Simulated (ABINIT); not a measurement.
# Aluminum (Fm-3m): electron-phonon coupling, part 5 of 5

Wanted: the coupling constant λ of Aluminum (Fm-3m) at ambient pressure.

ABINIT 10.8.3; DFT LDA, scalar-relativistic, plane waves, PseudoDojo norm-conserving pseudopotentials.

So far, electron-phonon coupling constant: step 10 (electron-phonon sums) 0.447. Also logarithmic mean frequency weighted by the coupling (K): step 10 329. The relaxed cell has a = 3.981 Å (conventional setting).

### Step 11. Electron-phonon sums

The same sum with Gaussians of 0.14 eV shows how far λ hangs on the way of summing.

Contents of eph.abi:

```
# electron-phonon driver
optdriver 7
eph_task 1
getwfk_filepath "nscfo_WFK"
getddb_filepath "all_DDB"
getdvdb_filepath "all_DVDB"
ddb_ngqpt 4 4 4
eph_intmeth 1
eph_fsmear 0.005
eph_fsewin 0.15
symdynmat 0
dipdip 0
dipquad 0
quadquad 0
ph_ngqpt 12 12 12
ph_nqshift 1
ph_qshift 0.0 0.0 0.0
ph_intmeth 1
ph_smear 3.0 meV
ph_ndivsm 8
ph_nqpath 3
ph_qpath 
    0.0 0.0 0.0
    0.5 0.0 0.5
    0.625 0.25 0.625
prtphdos 0

# basis, mesh and filling
ecut 16.0
ngkpt 24 24 24
nshiftk 1
shiftk 0.0 0.0 0.0
istwfk *1
occopt 7
tsmear 0.01
nband 6
nstep 100
diemac 1000000.0
prtebands 0
prtgsr 0

# cell and atoms
acell 5.319906565 5.319906565 5.319906565
rprim 
    0.0 0.7071067812 0.7071067812
    0.7071067812 0.0 0.7071067812
    0.7071067812 0.7071067812 0.0
ntypat 1
znucl 13
natom 1
typat 1
xred 
    0.0 0.0 0.0
pp_dirpath "./pseudo"
pseudos "Al.upf"
```

Launch:

```bash
$ OMP_NUM_THREADS=1 mpirun -n 2 abinit eph.abi > eph.log
```

eph.abo, the main output file:

```text
[banners, grids, parts of the stress and lines that vanish by symmetry left out]
- input  file    -> eph.abi
- output file    -> eph.abo
- root for input  files -> ephi
- root for output files -> epho

 Symmetries : space group Fm -3 m (#225); Bravais cF (face-center cubic)
================================================================================
 Values of the parameters that define the memory need of the present run
     intxc =       0    ionmov =       0      iscf =       7    lmnmax =       6
     lnmax =       6     mgfft =      20  mpssoang =       3    mqgrid =    3001
     natom =       1  nloc_mem =       1    nspden =       1   nspinor =       1
    nsppol =       1      nsym =      48    n1xccc =    2501    ntypat =       1
    occopt =       7   xclevel =       1
-    mband =           6        mffmem =           1         mkmem =         207
       mpw =         335          nfft =        8000          nkpt =         413
================================================================================
================================================================================

--------------------------------------------------------------------------------
------------- Echo of variables that govern the present computation ------------
--------------------------------------------------------------------------------
-
- outvars: echo of selected default values
-   iomode0 =  0 , fftalg0 =312 , wfoptalg0 =  0
-
- outvars: echo of global parameters not present in the input file
-  max_nthreads =    1
-
 -outvars: echo values of preprocessed input variables --------
            acell      5.3199065650E+00  5.3199065650E+00  5.3199065650E+00 Bohr
              amu      2.69815390E+01
        ddb_ngqpt        4    4    4
           dipdip           0
          dipquad           0
             ecut      1.60000000E+01 Hartree
       eph_fsewin      1.50000000E-01 Hartree
       eph_fsmear      5.00000000E-03 Hartree
      eph_intmeth           1
-          fftalg         312
           istwfk        1    0    0    0    0    0    0    0    0    0
                         0    0    1    0    0    0    0    0    0    0
                         0    0    0    0    0    0    0    0    0    0
                         0    0    0    0    0    0    0    0    0    0
                         0    0    0    0    0    0    0    0    0    0
                       outvar_i_n : Printing only first  50 k-points.
              ixc       -1012
              kpt      0.00000000E+00  0.00000000E+00  0.00000000E+00
                       4.16666667E-02  0.00000000E+00  0.00000000E+00
                       8.33333333E-02  0.00000000E+00  0.00000000E+00
                       1.25000000E-01  0.00000000E+00  0.00000000E+00
                       [...]
                       outvar_i_n : Printing only first  50 k-points.
         kptrlatt       24    0    0      0   24    0      0    0   24
          kptrlen      1.27677758E+02
P           mkmem         207
            natom           1
            nband           6
            ngfft          20      20      20
             nkpt         413
            nstep         100
             nsym          48
           ntypat           1
              occ      2.000000  1.000000  0.000000  0.000000  0.000000  0.000000
                       2.000000  1.000000  0.000000  0.000000  0.000000  0.000000
                       2.000000  1.000000  0.000000  0.000000  0.000000  0.000000
                       2.000000  1.000000  0.000000  0.000000  0.000000  0.000000
                       [...]
                       prtocc : prtvol=0, do not print more k-points.
           occopt           7
        optdriver           7
       ph_intmeth        1
        ph_ndivsm           8
         ph_ngqpt       12   12   12
        ph_nqpath           3
         ph_smear      1.10247967E-04 Hartree
        prtebands           0
           prtgsr           0
         prtphdos           0
         quadquad           0
            rprim      0.0000000000E+00  7.0710678120E-01  7.0710678120E-01
                       7.0710678120E-01  0.0000000000E+00  7.0710678120E-01
                       7.0710678120E-01  7.0710678120E-01  0.0000000000E+00
          spgroup         225
        symdynmat        0
           symrel      1  0  0   0  1  0   0  0  1      -1  0  0   0 -1  0   0  0 -1
                       0 -1  1   0 -1  0   1 -1  0       0  1 -1   0  1  0  -1  1  0
                      -1  0  0  -1  0  1  -1  1  0       1  0  0   1  0 -1   1 -1  0
                       0  1 -1   1  0 -1   0  0 -1       0 -1  1  -1  0  1   0  0  1
                       [...]
            typat      1
              wtk        0.00007    0.00058    0.00058    0.00058    0.00058    0.00058
                         0.00058    0.00058    0.00058    0.00058    0.00058    0.00058
                         0.00029    0.00043    0.00174    0.00174    0.00174    0.00174
                         0.00174    0.00174    0.00174    0.00174    0.00174    0.00174
                       [...]
                       outvars : Printing only first  50 k-points.
            znucl       13.00000

================================================================================

 chkinp: Checking input parameters for consistency.

================================================================================
== DATASET  1 ==================================================================
-   mpi_nproc: 2, omp_nthreads: 1 (-1 if OMP is not activated)

--- !DatasetInfo
iteration_state: {dtset: 1, }
dimensions: {natom: 1, nkpt: 413, mband: 6, nsppol: 1, nspinor: 1, nspden: 1, mpw: 335, }
cutoff_energies: {ecut:  16.0, pawecutdg:  -1.0, }
electrons: {nelect:   3.00000000E+00, charge:   0.00000000E+00, occopt:   7.00000000E+00, tsmear:   1.00000000E-02, }
meta: {optdriver: 7, eph_task: 1, }
...

 mkfilename: getwfk from: nscfo_WFK

 mkfilename: getddb from: all_DDB

 mkfilename: getdvdb from: all_DVDB

- Reading GS states from WFK file: nscfo_WFK
- Reading DDB from file: all_DDB
- Reading DVDB from file: all_DVDB

  ==== Info on the Cryst% object ====
 Real(R)+Recip(G) space primitive vectors, cartesian coordinates (Bohr,Bohr^-1):
 R(1)=  0.0000000  3.7617420  3.7617420  G(1)= -0.1329171  0.1329171  0.1329171
 R(2)=  3.7617420  0.0000000  3.7617420  G(2)=  0.1329171 -0.1329171  0.1329171
 R(3)=  3.7617420  3.7617420  0.0000000  G(3)=  0.1329171  0.1329171 -0.1329171
 Unit cell volume ucvol=  1.0646259E+02 bohr^3
 Angles (23,13,12)=  6.00000000E+01  6.00000000E+01  6.00000000E+01 degrees
 Time-reversal symmetry is present
 Reduced atomic positions [iatom, xred, symbol]:
    1)    0.0000000  0.0000000  0.0000000  Al

 DDB file with 8 blocks has been read.
- Cannot find dielectric tensor and Born effective charges in DDB file: all_DDB
 Values initialized with zeros.
- Cannot find quadrupole tensor in DDB file: all_DDB
 Values initialized with zeros.
       Homogeneous q point set in the B.Z.
 Grid q points  :       64
  1)   0.00000000E+00  0.00000000E+00  0.00000000E+00
  2)   2.50000000E-01  0.00000000E+00  0.00000000E+00
  3)   5.00000000E-01  0.00000000E+00  0.00000000E+00
  4)  -2.50000000E-01  0.00000000E+00  0.00000000E+00
  5)   0.00000000E+00  2.50000000E-01  0.00000000E+00
  6)   2.50000000E-01  2.50000000E-01  0.00000000E+00
  7)   5.00000000E-01  2.50000000E-01  0.00000000E+00
  8)  -2.50000000E-01  2.50000000E-01  0.00000000E+00
  9)   0.00000000E+00  5.00000000E-01  0.00000000E+00
 10)   2.50000000E-01  5.00000000E-01  0.00000000E+00
 11)   5.00000000E-01  5.00000000E-01  0.00000000E+00
 12)  -2.50000000E-01  5.00000000E-01  0.00000000E+00
 13)   0.00000000E+00 -2.50000000E-01  0.00000000E+00
 14)   2.50000000E-01 -2.50000000E-01  0.00000000E+00
[...]
58)   2.50000000E-01  5.00000000E-01 -2.50000000E-01
 59)   5.00000000E-01  5.00000000E-01 -2.50000000E-01
 60)  -2.50000000E-01  5.00000000E-01 -2.50000000E-01
 61)   0.00000000E+00 -2.50000000E-01 -2.50000000E-01
 62)   2.50000000E-01 -2.50000000E-01 -2.50000000E-01
 63)   5.00000000E-01 -2.50000000E-01 -2.50000000E-01
 64)  -2.50000000E-01 -2.50000000E-01 -2.50000000E-01

 The interatomic forces have been obtained

--- Pseudopotential description ------------------------------------------------
- pspini: atom type   1  psp file is ./pseudo/Al.upf

   1.72317429E+00                                ecore*ucvol(ha*bohr**3)
--------------------------------------------------------------------------------

 Linear tetrahedron method.
 Mesh step:  10.0 (meV) with npts: 3367
 From emin:  -3.7 to emax:  29.9 (eV)
 Number of k-points in the IBZ: 413
 Fermi level:   8.05747921E+00 (eV)
 Total electron DOS at Fermi level in states/eV:   3.72020096E-01
 Total number of electrons at eF:    3.0

- Writing electron DOS to file: epho_EDOS

 ==== Fermi surface info ====
 FS integration done with gaussian method and broadening:  0.1 (meV)
 Total number of k-points in the full mesh: 13824
 For spin: 1
    Number of BZ k-points close to the Fermi surface: 11787 [ 85.3 %]
    Maximum number of bands crossing the Fermi level: 4
    min band: 1
    Max band: 4

 q-point =    0.000000E+00    0.000000E+00    0.000000E+00
 Mode number    Frequency (Ha)  Linewidth (Ha)  Lambda(q,n)
    1        0.000000E+00    0.000000E+00    0.000000E+00
    2        0.000000E+00    0.000000E+00    0.000000E+00
    3        0.000000E+00    0.000000E+00    0.000000E+00

 q-point =    2.500000E-01    0.000000E+00    0.000000E+00
 Mode number    Frequency (Ha)  Linewidth (Ha)  Lambda(q,n)
    1        5.222395E-04    5.154369E-07    5.942499E-02
    2        5.222395E-04    5.154368E-07    5.942497E-02
    3        1.059313E-03    1.400548E-05    3.924479E-01

 q-point =    5.000000E-01    0.000000E+00    0.000000E+00
 Mode number    Frequency (Ha)  Linewidth (Ha)  Lambda(q,n)
    1        6.604381E-04    2.834311E-06    2.043226E-01
    2        6.604381E-04    2.834312E-06    2.043226E-01
    3        1.455543E-03    1.159901E-05    1.721488E-01

 q-point =    2.500000E-01    2.500000E-01    0.000000E+00
 Mode number    Frequency (Ha)  Linewidth (Ha)  Lambda(q,n)
    1        6.446483E-04    2.101414E-06    1.590007E-01
    2        6.446483E-04    2.101414E-06    1.590007E-01
    3        1.051224E-03    9.087557E-06    2.585768E-01

 q-point =    5.000000E-01    2.500000E-01    0.000000E+00
 Mode number    Frequency (Ha)  Linewidth (Ha)  Lambda(q,n)
    1        8.105317E-04    2.813053E-06    1.346390E-01
    2        1.038583E-03    5.959811E-06    1.737332E-01
[...]
q-point =   -2.500000E-01    2.500000E-01    0.000000E+00
 Mode number    Frequency (Ha)  Linewidth (Ha)  Lambda(q,n)
[...]
3        1.293857E-03    1.485697E-05    2.790555E-01

 q-point =    5.000000E-01    5.000000E-01    0.000000E+00
 Mode number    Frequency (Ha)  Linewidth (Ha)  Lambda(q,n)
    1        9.172376E-04    1.095205E-05    4.093217E-01
    2        9.172376E-04    1.095205E-05    4.093217E-01
    3        1.542462E-03    2.155893E-05    2.849254E-01

 q-point =   -2.500000E-01    5.000000E-01    2.500000E-01
 Mode number    Frequency (Ha)  Linewidth (Ha)  Lambda(q,n)
    1        1.009526E-03    4.277065E-06    1.319604E-01
    2        1.252227E-03    1.109786E-05    2.225389E-01
    3        1.252227E-03    1.109785E-05    2.225387E-01

 lambda=   0.5716

== END DATASET(S) ==============================================================
================================================================================

 -outvars: echo values of variables after computation
            acell      5.3199065650E+00  5.3199065650E+00  5.3199065650E+00 Bohr
           etotal      0.0000000000E+00
            fcart      0.0000000000E+00  0.0000000000E+00  0.0000000000E+00
           strten      0.0000000000E+00  0.0000000000E+00  0.0000000000E+00
================================================================================
```

The job ended after 3 min (2 MPI ranks of Intel Xeon Platinum 8259CL at 2.50GHz (Skylake/Cascade Lake), shared host; 6 min of CPU time).

This step gave:

```yaml
electron_phonon_coupling_constant: 0.5716
logarithmic_mean_frequency_weighted_by_the_coupling: 329.6 K
```

Couplings of single modes at the solved wavevectors; frequencies and widths converted from Hartree. Mode couplings:

```tsv
q (fractions)	mode	frequency (cm⁻¹)	lambda	linewidth (GHz)
0.25 0 0	1	114.6	0.0594	3.39
0.25 0 0	2	114.6	0.0594	3.39
0.25 0 0	3	232.5	0.3924	92.15
0.5 0 0	1	144.9	0.2043	18.65
0.5 0 0	2	144.9	0.2043	18.65
0.5 0 0	3	319.5	0.1721	76.32
0.25 0.25 0	1	141.5	0.159	13.83
0.25 0.25 0	2	141.5	0.159	13.83
0.25 0.25 0	3	230.7	0.2586	59.79
0.5 0.25 0	1	177.9	0.1346	18.51
0.5 0.25 0	2	227.9	0.1737	39.21
0.5 0.25 0	3	302.1	0.2915	115.6
-0.25 0.25 0	1	159.4	0.0296	3.26
-0.25 0.25 0	2	214.4	0.1529	30.53
-0.25 0.25 0	3	284	0.2791	97.75
0.5 0.5 0	1	201.3	0.4093	72.06
0.5 0.5 0	2	201.3	0.4093	72.06
0.5 0.5 0	3	338.5	0.2849	141.8
-0.25 0.5 0.25	1	221.6	0.132	28.14
-0.25 0.5 0.25	2	274.8	0.2225	73.02
-0.25 0.5 0.25	3	274.8	0.2225	73.02
```

ω_log is not in the output file: it is worked out here from the mode couplings with the weights of the stars. The run also writes an interpolated α²F; it is smeared by 3 meV, which distorts soft spectra, and is not used here.

λ sums to 0.57 on the q mesh, where the acoustic modes at Γ count as zero, against 0.45 by tetrahedra; the strongest single coupling, 0.41, is that of mode 1 at q = (0.5 0.5 0).

### Step 12. Electron-phonon sums

The same sum with Gaussians of 0.27 eV shows how far λ hangs on the way of summing.

eph.abi: that of step 11 with these lines changed.

```diff
@@ -8,3 +8,3 @@
 eph_intmeth 1
-eph_fsmear 0.005
+eph_fsmear 0.01
 eph_fsewin 0.15
```

eph.abo, the main output file:

```text
[banners, grids, parts of the stress and lines that vanish by symmetry left out]
- input  file    -> eph.abi
- output file    -> eph.abo
- root for input  files -> ephi
[...]
Symmetries : space group Fm -3 m (#225); Bravais cF (face-center cubic)
[...]
mpw =         335          nfft =        8000          nkpt =         413
[...]
== DATASET  1 ==================================================================
[...]
cutoff_energies: {ecut:  16.0, pawecutdg:  -1.0, }
[...]
Total number of k-points in the full mesh: 13824
[...]
lambda=   0.4536
[...]
fcart      0.0000000000E+00  0.0000000000E+00  0.0000000000E+00
           strten      0.0000000000E+00  0.0000000000E+00  0.0000000000E+00
================================================================================

[key lines of the parts left out:]
Fermi level:   8.05747921E+00 (eV)
```

Wall time 3 min (2 MPI ranks); 6 min of CPU time.

This step gave:

| Item | Value |
| --- | --- |
| electron-phonon coupling constant | 0.4536 |
| logarithmic mean frequency weighted by the coupling | 327.5 K |

Couplings of single modes at the solved wavevectors; frequencies and widths converted from Hartree. Mode couplings:

```tsv
q (fractions)	mode	frequency (cm⁻¹)	lambda	linewidth (GHz)
0.25 0 0	1	114.6	0.0662	3.78
0.25 0 0	2	114.6	0.0662	3.78
0.25 0 0	3	232.5	0.253	59.4
0.5 0 0	1	144.9	0.1373	12.54
0.5 0 0	2	144.9	0.1373	12.54
0.5 0 0	3	319.5	0.1996	88.49
0.25 0.25 0	1	141.5	0.1521	13.23
0.25 0.25 0	2	141.5	0.1521	13.23
0.25 0.25 0	3	230.7	0.2044	47.26
0.5 0.25 0	1	177.9	0.123	16.91
0.5 0.25 0	2	227.9	0.113	25.51
0.5 0.25 0	3	302.1	0.2446	96.98
-0.25 0.25 0	1	159.4	0.0311	3.43
-0.25 0.25 0	2	214.4	0.15	29.95
-0.25 0.25 0	3	284	0.219	76.72
0.5 0.5 0	1	201.3	0.2013	35.43
0.5 0.5 0	2	201.3	0.2013	35.43
0.5 0.5 0	3	338.5	0.1694	84.36
-0.25 0.5 0.25	1	221.6	0.096	20.47
-0.25 0.5 0.25	2	274.8	0.1975	64.81
-0.25 0.5 0.25	3	274.8	0.1975	64.81
```

ω_log is not in the output file: it is worked out here from the mode couplings with the weights of the stars. The run also writes an interpolated α²F; it is smeared by 3 meV, which distorts soft spectra, and is not used here.

λ sums to 0.45 on the q mesh, where the acoustic modes at Γ count as zero, against 0.45 by tetrahedra; the strongest single coupling, 0.25, is that of mode 3 at q = (0.25 0 0).

### Step 13. The ways of summing compared

On a dense enough mesh, tetrahedra and narrow Gaussians give the same coupling.

λ by way of summing:

```tsv
Fermi-surface sums	lambda (q mesh)	ω_log (K)	CPU time (s)
tetrahedra	0.447	328.9	201.2
Gaussian 0.005 Ha	0.5716	329.6	359.1
Gaussian 0.01 Ha	0.4536	327.5	358.7
```

An estimate of Tc was made after this but is left out: it hangs exponentially on λ, which these sums or this cell don't settle.

On the q mesh λ spans 0.45 to 0.57, so the value hangs on the way of summing and is not settled.

### Step 14. Summary of results

* space group after relaxation: Fm-3m
* volume per atom: 15.8 Å³
* q mesh: 4×4×4
* lowest mode on the q mesh (acoustic ones at the zone centre apart): 114.6 cm⁻¹
* zero-point energy per atom: 39.8 meV
* heat capacity at 300 K: 22.7 J/(mol atoms K)
* vibrational entropy at 300 K: 26.7 J/(mol atoms K)
* electron-phonon coupling constant: 0.447
* logarithmic mean frequency weighted by the coupling: 328.9 K
* density of states at the Fermi level: 0.372 states/eV/cell
* imaginary modes on the q mesh: none

These meshes don't fix the electron-phonon coupling of Aluminum (Fm-3m): λ on the q mesh runs from 0.45 to 0.57 with the way of summing. Aluminum (Fm-3m) is dynamically stable on the 4×4×4 mesh; its spectrum reaches 339 cm⁻¹. These are harmonic frequencies at zero temperature: anharmonic shifts and linewidths and thermal expansion are left out. In a metal the frequencies hang on the k mesh and the smearing, most of all near Kohn anomalies.

[Host names and launcher messages were left out of these logs when they were recorded.]

[Logs are printed without paths, hosts, clocks, repeated set-up lines and the standing remarks that a program may print on its own settings, such as how far it seeks lower states.]

[Hosts, paths, dates, database ids (printed as entryN), source tags and the programs' standing remarks are cut or masked in the printed files.]
